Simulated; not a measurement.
# What other settings do to the phonons of CeC (Fm-3m)

Which inputs matter for the phonons of CeC (Fm-3m), and which break the run?

Main program and level: unnamed code; DFT PBEsol, scalar-relativistic, plane waves, PAW.

### 1. Set-up

The structure is cubic, space group Fm-3m (No. 225). The conventional cell has a = 5.125 Å, b = 5.125 Å, c = 5.125 Å, α = 90.00°, β = 90.00°, γ = 90.00°. Ce has 6 C at 2.56 Å nearest. C has 6 Ce at 2.56 Å nearest. Farther neighbours are not listed.

### 2. Modes at Γ

The cell comes from relaxations at this level that are not shown. The zone centre comes first: it holds the modes that light can see, as far as symmetry allows. No field response is asked, since the mesh shows no gap.

input.yaml

```yaml
crystal:
  lattice:
    - [0.0, 2.5627255829, 2.5627255829]
    - [2.5627255829, 0.0, 2.5627255829]
    - [2.5627255829, 2.5627255829, 0.0]
  atoms:
    - { symbol: Ce, position: [0.0, 0.0, 0.0] }
    - { symbol: C, position: [0.5, 0.5, 0.5] }
kpoints:
  mp_grid: { grid: [16, 16, 16] }
hamiltonian:
  xc: pbesol
scf:
  occupations: { method: methfessel_paxton, width: 0.2 }
output:
  eigenvalues: true
phonons:
  method: dfpt
```

Launch:

```console
$ dft run input.yaml --threads 8 --pin off --max-ram 14336MiB --backend cpu --events-out ev --progress --plain --runs-dir out
```

Numbers of over 12 decimals in the logs are rounded to 6 here.

The program printed:

```text
band count auto-derived: 18 (N_el = 16.0; filled up to band 8; 12 by the electrons, moments and atoms)
Engine: dft, x86_64-unknown-linux-gnu
Pseudopotentials: kind: paw
Pseudopotential: Ce, paw, valence charge 12, recommended cutoff 420 eV (normal), Ce.paw
Pseudopotential: C, paw, valence charge 4, recommended cutoff 420 eV (normal), C.paw
Functional definition: PBEsol
  exchange = pbesol_x
  correlation = pbesol_c
Crystal: 2 atoms, lattice volume = 33.662 Å³
Basis set: ecut = 420 eV, 645 PW (Γ), exchange–correlation on 50×50×50 points (8 copies of the dense FFT grid, shifted against one another)
Bands: 18, of which v1, the nominal top of the filled ones, is band 8 counted from 1 (7 counted from 0)
Symmetry: 48 space group operations
k-points: 349 of 4096 (irreducible under 8 space group operations, time reversal used)
Non-local potential: Ce, projectors of the file, l = 0: 3, l = 1: 2, l = 2: 2, l = 3: 3
Non-local potential: C, projectors of the file, l = 0: 2, l = 1: 2, l = 2: 1
PAW form: soft (Blöchl's): semilocal exchange-correlation on the pseudo side does not see the compensation charge
PAW frozen core: Ce, regenerated for the run's functional, and the local potential with it (the file was generated under x = pbe(κ = 0.804, μ = 0.219515), c = pbe(β = 0.066725))
PAW frozen core: C, regenerated for the run's functional, and the local potential with it (the file was generated under x = pbe(κ = 0.804, μ = 0.219515), c = pbe(β = 0.066725))
PAW one-centre angular grid: Ce, 590 points (default); XC on 64 Gauss nodes
PAW one-centre angular grid: C, 110 points (default); XC on 64 Gauss nodes
Initial density: superposition of atomic densities (chi_scale 0.1, normalization cell, long waves kept (reshape's long-wave potential 0.00 eV rms))
Initial wavefunctions: pseudopotential atomic-orbital guess
Functional: x = pbesol(κ = 0.804, μ = 0.123457), c = pbesol(β = 0.046)
SCF iter   1: F=—  HF=-6736.907379 eV  |F-HF|=—  |Δ(HF+E_count)|=         —  Δρ=2.46e-1  dr2=1.71e1  ethr=3.10e-3  ⟨swp⟩=5.1  Hψ=29459  notcnv=0
preconditioner: auto → none  [metal: Δε(μ)=0.014 eV  Ē_g=14.386 eV  σ=0.200 eV  W_gap=0.06  n_scr=8 (ndim 8)  ℏωp=23.9 eV  f_vac=0.003  D(μ)=0.36/eV (n_scr^D=0)  sad-step TF]
SCF iter   2: F=—  HF=-6732.627262 eV  |F-HF|=—  |Δ(HF+E_count)|=    4.28e0  S|Δr|=    0.00e0  Δρ=1.36e-1  dr2=5.44e0  ethr=3.10e-3  ⟨swp⟩=4.0  Hψ=18577  notcnv=0  defer=767
SCF iter   3: F=—  HF=-6734.878705 eV  |F-HF|=—  |Δ(HF+E_count)|=    2.25e0  S|Δr|=    0.00e0  Δρ=4.66e-1  dr2=7.61e1  ethr=3.10e-3  ⟨swp⟩=4.0  Hψ=18040  notcnv=0  defer=817  recentre
SCF iter   4: F=—  HF=-6732.802821 eV  |F-HF|=—  |Δ(HF+E_count)|=    2.08e0  S|Δr|=    0.00e0  Δρ=1.27e-1  dr2=4.78e0  ethr=3.10e-3  ⟨swp⟩=4.0  Hψ=18099  notcnv=0  defer=268
SCF iter   5: F=—  HF=-6731.662542 eV  |F-HF|=—  |Δ(HF+E_count)|=    1.14e0  S|Δr|=    0.00e0  Δρ=4.58e-2  dr2=6.73e-1  ethr=3.10e-3  ⟨swp⟩=3.2  Hψ=16767  notcnv=0  defer=607
SCF iter   6: F=—  HF=-6731.621858 eV  |F-HF|=—  |Δ(HF+E_count)|=   4.07e-2  S|Δr|=    0.00e0  Δρ=3.39e-2  dr2=4.04e-1  ethr=3.10e-3  ⟨swp⟩=2.0  Hψ=9060  notcnv=0  defer=609
SCF iter   7: F=—  HF=-6731.588027 eV  |F-HF|=—  |Δ(HF+E_count)|=   3.38e-2  S|Δr|=    0.00e0  Δρ=2.36e-2  dr2=1.94e-1  ethr=2.52e-3  ⟨swp⟩=2.0  Hψ=8031  notcnv=0  defer=609
SCF iter   8: F=—  HF=-6731.571103 eV  |F-HF|=—  |Δ(HF+E_count)|=   1.69e-2  S|Δr|=    0.00e0  Δρ=1.84e-2  dr2=1.21e-1  ethr=1.21e-3  ⟨swp⟩=3.7  Hψ=12023  notcnv=0  defer=609
SCF iter   9: F=—  HF=-6731.568222 eV  |F-HF|=—  |Δ(HF+E_count)|=   2.88e-3  S|Δr|=    0.00e0  Δρ=1.59e-2  dr2=8.90e-2  ethr=7.55e-4  ⟨swp⟩=1.3  Hψ=6415  notcnv=0  defer=519
SCF iter  10: F=—  HF=-6731.559062 eV  |F-HF|=—  |Δ(HF+E_count)|=   9.16e-3  S|Δr|=    0.00e0  Δρ=2.15e-3  dr2=1.60e-3  ethr=5.56e-4  ⟨swp⟩=2.0  Hψ=7646  notcnv=0  defer=519
SCF iter  11: F=—  HF=-6731.558881 eV  |F-HF|=—  |Δ(HF+E_count)|=   1.81e-4  S|Δr|=    0.00e0  Δρ=6.56e-4  dr2=1.46e-4  ethr=1.00e-5  ⟨swp⟩=1.1  Hψ=5886  notcnv=0  defer=510
SCF iter  12: F=—  HF=-6731.558863 eV  |F-HF|=—  |Δ(HF+E_count)|=   1.85e-5  S|Δr|=    0.00e0  Δρ=1.38e-4  dr2=2.85e-6  ethr=9.11e-7  ⟨swp⟩=1.1  Hψ=5908  notcnv=0  defer=510
SCF iter  13: F=—  HF=-6731.558864 eV  |F-HF|=—  |Δ(HF+E_count)|=   1.16e-6  S|Δr|=    0.00e0  Δρ=4.91e-5  dr2=6.33e-7  ethr=1.78e-8  ⟨swp⟩=2.2  Hψ=7430  notcnv=0  defer=510
SCF iter  14: F=—  HF=-6731.558864 eV  |F-HF|=—  |Δ(HF+E_count)|=   4.09e-7  S|Δr|=    0.00e0  Δρ=1.71e-5  dr2=6.51e-8  ethr=3.95e-9  ⟨swp⟩=1.0  Hψ=6249  notcnv=0  defer=510
SCF iter  15: F=—  HF=-6731.558864 eV  |F-HF|=—  |Δ(HF+E_count)|=   1.74e-9  S|Δr|=    0.00e0  Δρ=1.90e-6  dr2=4.43e-10  ethr=4.07e-10  ⟨swp⟩=1.8  Hψ=7117  notcnv=0  defer=510
SCF iter  16: F=—  HF=-6731.558864 eV  |F-HF|=—  |Δ(HF+E_count)|=  1.20e-10  S|Δr|=    0.00e0  Δρ=2.36e-7  dr2=1.35e-11  ethr=2.77e-12  ⟨swp⟩=2.1  Hψ=8595  notcnv=0  defer=510
SCF iter  17: F=-6731.558864 eV  HF=-6731.558864 eV  |F-HF|=3.64e-12  |Δ(HF+E_count)|=  7.28e-12  S|Δr|=    0.00e0  Δρ=7.64e-8  dr2=1.95e-12  ethr=1.00e-12  ⟨swp⟩=9.2  Hψ=28052  notcnv=0
SCF 1 converged in 17 iterations: F = -6731.558864 eV  dr2 = 1.95e-12
  greatest PAW one-centre occupation: 0.985 electrons in one spin orbital (limit 2), on the Ce atom at site 0 (counted from 0), in its partial waves of l = 0
DFPT response loops at Γ: preconditioner auto → Kerker (q_TF=auto, 2.410 Å⁻¹) (partly filled bands, converged f_vac=0.005); β = 1.00, the filter's whole step (`scf.mixing.beta` (0.50) is not read by the response loops under this deck's `scf.mixing.preconditioner`; to damp them name `kerker` or `kerker_dos`, under which they read `scf.mixing.beta`, and type it under 1.00, their step now; both keys bind the ground state too); Broyden in place of MSR1
SCF converged after 17 iterations
Stability not checked: this state was not tested for a lower state beside it, because cold or Methfessel-Paxton smearing, or corrected tetrahedra, fill the levels in a way that the test cannot read (fill_not_monotonic; see scf.lower_state_search)
Free energy (F): -6731.558864 eV
Harris-Foulkes:  -6731.558864 eV  (|F-HF|=3.64e-12)
Internal energy: -6731.564139 eV  (E = F + TS)
E sigma→0 (E₀):  -6731.560182 eV
Entropy (-TS):   0.005275 eV (2.638 meV/atom)
Fermi energy:    13.731949 eV
--- Per-component energies (eV) ---
  E_band       = 29.277096
  E_kinetic    = 468.602850
  E_local      = -352.232403  (includes V_loc(G=0)·N_el)
  E_nonlocal   = -29.783672
  E_hartree    = 111.120379
  E_xc         = -274.837731
  E_vxc        = -313.314126  (∫ρ·V_xc dr)
  E_paw        = -5477.255659  (= ΣΔE_a)
  E_vpaw       = 33.763669  (= ΣTr[D̂ρ^β])
  E_aug_tail   = 0.000006  (compensation charges beyond the density's cutoff)
  E_ewald      = -1177.425305
  E_core_change = 0.247396  (= ΣΔE_core)
  E_smearing   = 0.005275  (= −TS)
  E_closure    = 0.000000  (closes the sum)
  Σ components = -6731.558864   (vs F -6731.558864, Δ=0.00e0)
--- Band table (eV; the first three rows and the last of 349) ---
  k-point 0: bands = [... 4 lower, 4.5915, 13.0655, 13.0655, 13.0655, 14.0330, 14.7533, 14.7533, 14.7533, ... 6 higher]
  k-point 1: bands = [... 4 lower, 4.7053, 12.9806, 13.0200, 13.0200, 14.0186, 14.7140, 14.7140, 14.7539, ... 6 higher]
  k-point 2: bands = [... 4 lower, 5.0158, 12.7179, 12.8842, 12.8842, 13.9899, 14.6282, 14.6282, 14.7555, ... 6 higher]
  k-point 348: bands = [... 4 lower, 5.5111, 11.9021, 13.5511, 13.5511, 14.2221, 14.2221, 14.5118, 14.5118, ... 6 higher]
--- Phonons (Γ-DFPT): 2 representative perturbations + reference, on 349 of 4096 k-points (Σ response iterations 9) ---
  k mesh reduced under 8 symmetry operations, with k and −k counted as one. Each operation leaves every solved perturbation unchanged. A smaller set is not used because it would not reduce the number of displacements times k-points to solve
  ASR residual: 3.121e-5 → 0.000e0 eV/Å²; symmetrization residual: 6.623e-7 eV/Å²
  ASR residual per site (eV/Å²): 2.90e-5 3.12e-5
  Γ frequencies (cm⁻¹): 0.00 0.00 0.00 107.83 107.83 107.83
  non-analytic LO–TO correction: not included (Born effective charges unavailable; polar crystals: no LO–TO splitting at Γ)
```

The job ended after 6.8 s (8 threads of Intel Xeon 6975P-C (Granite Rapids), shared host; peak memory 0.95 GiB).

This run has no spin polarisation, although Ce can carry a moment.

This step gave:

* volume per atom: 16.83 Å³
* gap on the k-mesh: 0 eV
* sum-rule residual before enforcement: 3.12e-5 eV/Å²
* point group: m-3m
* highest optical mode at the zone centre (no LO-TO term): 107.8 cm⁻¹
* lowest optical zone-centre mode: 107.8 cm⁻¹

Patterns of degenerate modes are one choice out of their space. Modes at Γ, with each element's share of the kinetic energy:

| mode | frequency (cm⁻¹) | symmetry | Ce % | C % |
| --- | --- | --- | --- | --- |
| 1 | 0.0 | acoustic | 92 | 8 |
| 2 | 0.0 | acoustic | 92 | 8 |
| 3 | 0.0 | acoustic | 92 | 8 |
| 4 | 107.8 | T1u | 8 | 92 |
| 5 | 107.8 | T1u | 8 | 92 |
| 6 | 107.8 | T1u | 8 | 92 |

Displacements in mode 5 (107.8 cm⁻¹), the largest set to 1:
```
Ce1  0.00 -0.02 -0.09
C2   0.00  0.24  1.00
```

Before it was imposed, the acoustic sum rule was missed by 3.1e-5 eV/Å². Small misses are needed for a sound result but don't prove that mesh and cutoff are converged. The lowest optical mode is real, 108 cm⁻¹.

### 3. The dispersion

Stability and thermal properties need the whole zone. Linear response on a 4×4×4 q mesh gives force constants as far as a supercell of that size would.

input.yaml, as its differences from that of step 2:

```diff
@@ -18 +18,8 @@
   method: dfpt
+  qmesh: [4, 4, 4]
+  temperatures: { t_max: 1000, t_step: 50 }
+  qpath:
+    path:
+      - [[0.0, 0.0, 0.0], [0.5, 0.0, 0.5], [0.625, 0.25, 0.625]]
+      - [[0.375, 0.375, 0.75], [0.0, 0.0, 0.0], [0.5, 0.5, 0.5], [0.5, 0.25, 0.75], [0.5, 0.0, 0.5]]
+    npoints: 10
```

The program printed:

```text
[...]
Crystal: 2 atoms, lattice volume = 33.662 Å³
Basis set: ecut = 420 eV, 645 PW (Γ), exchange–correlation on 50×50×50 points (8 copies of the dense FFT grid, shifted against one another)
Bands: 18, of which v1, the nominal top of the filled ones, is band 8 counted from 1 (7 counted from 0)
Symmetry: 48 space group operations
k-points: 145 of 4096
[...]
SCF iter   1: F=—  HF=-6736.907374 eV  |F-HF|=—  |Δ(HF+E_count)|=         —  Δρ=2.46e-1  dr2=1.71e1  ethr=3.10e-3  ⟨swp⟩=5.1  Hψ=12229  notcnv=0
[...]
SCF iter  17: F=-6731.558864 eV  HF=-6731.558864 eV  |F-HF|=1.82e-12  |Δ(HF+E_count)|=  1.82e-12  S|Δr|=    0.00e0  Δρ=6.90e-8  dr2=1.64e-12  ethr=1.00e-12  ⟨swp⟩=9.1  Hψ=11547  notcnv=0
SCF 1 converged in 17 iterations: F = -6731.558864 eV  dr2 = 1.64e-12
[...]
iter 1 solved again at ethr=3.37e-9 eV; its pass at ethr=3.10e-3 eV (dr2=5.40e-7 eV) is discarded
SCF iter   1: F=—  HF=-6731.558864 eV  |F-HF|=—  |Δ(HF+E_count)|=         —  Δρ=1.07e-7  dr2=1.06e-12  ethr=3.37e-9  ⟨swp⟩=3.7  Hψ=21515  notcnv=0
eigensolver tolerance schedule: the retry pair's looser diagonalisation over-reported the residual by 510878.55 of it (diagonalisation noise at 1.25 of the residual, at the tolerance the schedule requests for it); recorded, not acted on — ethr = c·dr2/N_el stays at c = 1.0e-1
[...]
SCF iter   2: F=-6731.558864 eV  HF=-6731.558864 eV  |F-HF|=3.64e-12  |Δ(HF+E_count)|=   3.14e-8  S|Δr|=    0.00e0  Δρ=1.03e-7  dr2=1.33e-12  ethr=1.00e-12  ⟨swp⟩=6.8  Hψ=9464  notcnv=0
SCF 2 converged in 2 iterations: F = -6731.558864 eV  dr2 = 1.33e-12
phonons: the bands overlap, so this run is a metal and interpolates without the dipole-dipole term. If the crystal is really an insulator or semiconductor, its LO-TO splitting is missing
NSCF: frozen V_eff on 145 k-points
[...]
DFPT response loops at q = (0, 0, 0) (fractional): preconditioner auto → Kerker (q_TF=auto, 2.410 Å⁻¹) (partly filled bands, converged f_vac=0.005); β = 1.00, the filter's whole step (`scf.mixing.beta` (0.50) is not read by the response loops under this deck's `scf.mixing.preconditioner`; to damp them name `kerker` or `kerker_dos`, under which they read `scf.mixing.beta`, and type it under 1.00, their step now; both keys bind the ground state too); Broyden in place of MSR1
[...]
SCF converged after 17 iterations
[...]
Free energy (F): -6731.558864 eV
[...]
Internal energy: -6731.564139 eV  (E = F + TS)
E sigma→0 (E₀):  -6731.560182 eV
Entropy (-TS):   0.005275 eV (2.638 meV/atom)
Fermi energy:    13.731949 eV
[...]
--- Band table (eV; the first three rows and the last of 145) ---
  k-point 0: bands = [... 4 lower, 4.5915, 13.0655, 13.0655, 13.0655, 14.0330, 14.7533, 14.7533, 14.7533, ... 6 higher]
  k-point 1: bands = [... 4 lower, 4.7053, 12.9806, 13.0200, 13.0200, 14.0186, 14.7140, 14.7140, 14.7539, ... 6 higher]
  k-point 2: bands = [... 4 lower, 5.0158, 12.7179, 12.8842, 12.8842, 13.9899, 14.6282, 14.6282, 14.7555, ... 6 higher]
  k-point 144: bands = [... 4 lower, 5.5111, 11.9021, 13.5511, 13.5511, 14.2221, 14.2221, 14.5118, 14.5118, ... 6 higher]
--- Phonons (Γ-DFPT): 2 representative perturbations + reference (Σ response iterations 9) ---
  ASR residual: 3.121e-5 → 0.000e0 eV/Å²; symmetrization residual: 2.493e-7 eV/Å²
  ASR residual per site (eV/Å²): 2.46e-5 3.12e-5
  Γ frequencies (cm⁻¹): 0.00 0.00 0.00 107.83 107.83 107.83
--- Phonons (arbitrary-q DFPT): 8 irreducible q on the 4×4×4 mesh ---
  q = [0.0000, 0.0000, 0.0000] (star 1, of the zone-centre solve; hermiticity 1.05e-6, symmetrization 1.83e-11): -0.00 0.00 0.00 107.83 107.83 107.83
  q = [0.0000, 0.0000, 0.2500] (star 8, 2 solved perturbations on 2176 of 4096 k-point pairs; hermiticity 5.60e-7, symmetrization 5.47e-13): 65.19 65.19 132.58 142.69 142.69 336.25
[...]
q = [0.0000, 0.2500, 0.2500] (star 6, 4 solved perturbations in 3616 linear systems a pass and spin channel, the states on 1160 of 4096 k-point pairs; hermiticity 1.16e-7, symmetrization 6.68e-14): 77.95 77.95 132.52 171.14 171.14 295.05
[...]
sum rule: each row above includes the acoustic sum rule's correction from the zone centre's row sums; it moved no ω² by more than (0.84 cm⁻¹)²
  mesh force constants: q→R imaginary residual 8.58e-19; ASR residual 3.121e-5 → 0.000e0 eV/Å²; symmetrization residual 5.329e-15 eV/Å²
  interpolated dispersion: 62 rows × 6 modes
  density of states and harmonic sums: on the 24×24×24 q-mesh, interpolated from the force constants of a 4×4×4 supercell (no non-analytic term)
  largest difference from the sums on the solved wave vectors: F 1.27e-2 eV, S 1.52e-5 and C_V 4.33e-6 eV/K
  zero-point energy: 0.064626 eV/cell   skipped modes (ω ≤ 0): 35, of them read as no rigid motion or as one in doubt: 32 (6.445e-2 modes/cell left out, lowest -212.59 cm⁻¹)   left out of the sums: 1.08e-2 of the cell's modes: C_V's classical limit lies that fraction below 3 k_B per atom; for a crystal, a wire or a layer, F and S can be off by more, and a phonons.interpolated_qmesh denser along its periods is the remedy for the sampling
```

Run time: 3.4 min. Hardware: 8 threads; peak memory 5.9 GiB.

This step gave:

* lowest frequency on the path: -212.6 cm⁻¹
* highest frequency on the path or at a solved wavevector: 447.9 cm⁻¹
* lowest mode on the q mesh (acoustic modes at Γ apart): -212.6 cm⁻¹

Frequencies (cm⁻¹) solved at each irreducible wavevector; negative means imaginary. Frequencies by wavevector, by row:

| q in reciprocal lattice units | star | mode 1 | mode 2 | mode 3 | mode 4 | mode 5 | mode 6 |
| --- | --- | --- | --- | --- | --- | --- | --- |
| 0 0 0 | 1 | 0 | 0 | 0 | 107.8 | 107.8 | 107.8 |
| 0 0 0.25 | 8 | 65.2 | 65.2 | 132.6 | 142.7 | 142.7 | 336.2 |
| 0 0 -0.5 | 4 | 101.6 | 101.6 | 208.7 | 218.9 | 218.9 | 447.9 |
| 0 0.25 0.25 | 6 | 78 | 78 | 132.5 | 171.1 | 171.1 | 295.1 |
| 0 0.25 -0.5 | 24 | 105.9 | 126.8 | 160.1 | 180.8 | 191.7 | 340.7 |
| 0 0.25 -0.25 | 12 | 102.1 | 117.7 | 169.9 | 183.7 | 206.2 | 387.9 |
| 0 -0.5 -0.5 | 3 | -212.6 | 108.8 | 108.8 | 151.3 | 151.3 | 167.5 |
| 0.25 -0.5 -0.25 | 6 | 142.3 | 144.8 | 144.8 | 151.8 | 151.8 | 300.5 |

Symmetry leaves 8 wavevectors to solve. The lowest mode among them, the acoustic zeros apart, lies at q = (0, -0.5, -0.5) and is imaginary, 212.6i cm⁻¹, so the energy falls along it.

[end of part 1 of 2]

[Logs are printed without paths, hosts, clocks, repeated set-up lines and the standing remarks that a program may print on its own settings, such as how far it seeks lower states.]

[Hosts, paths, dates, database ids (printed as entryN), source tags and the programs' standing remarks are cut or masked in the printed files.]
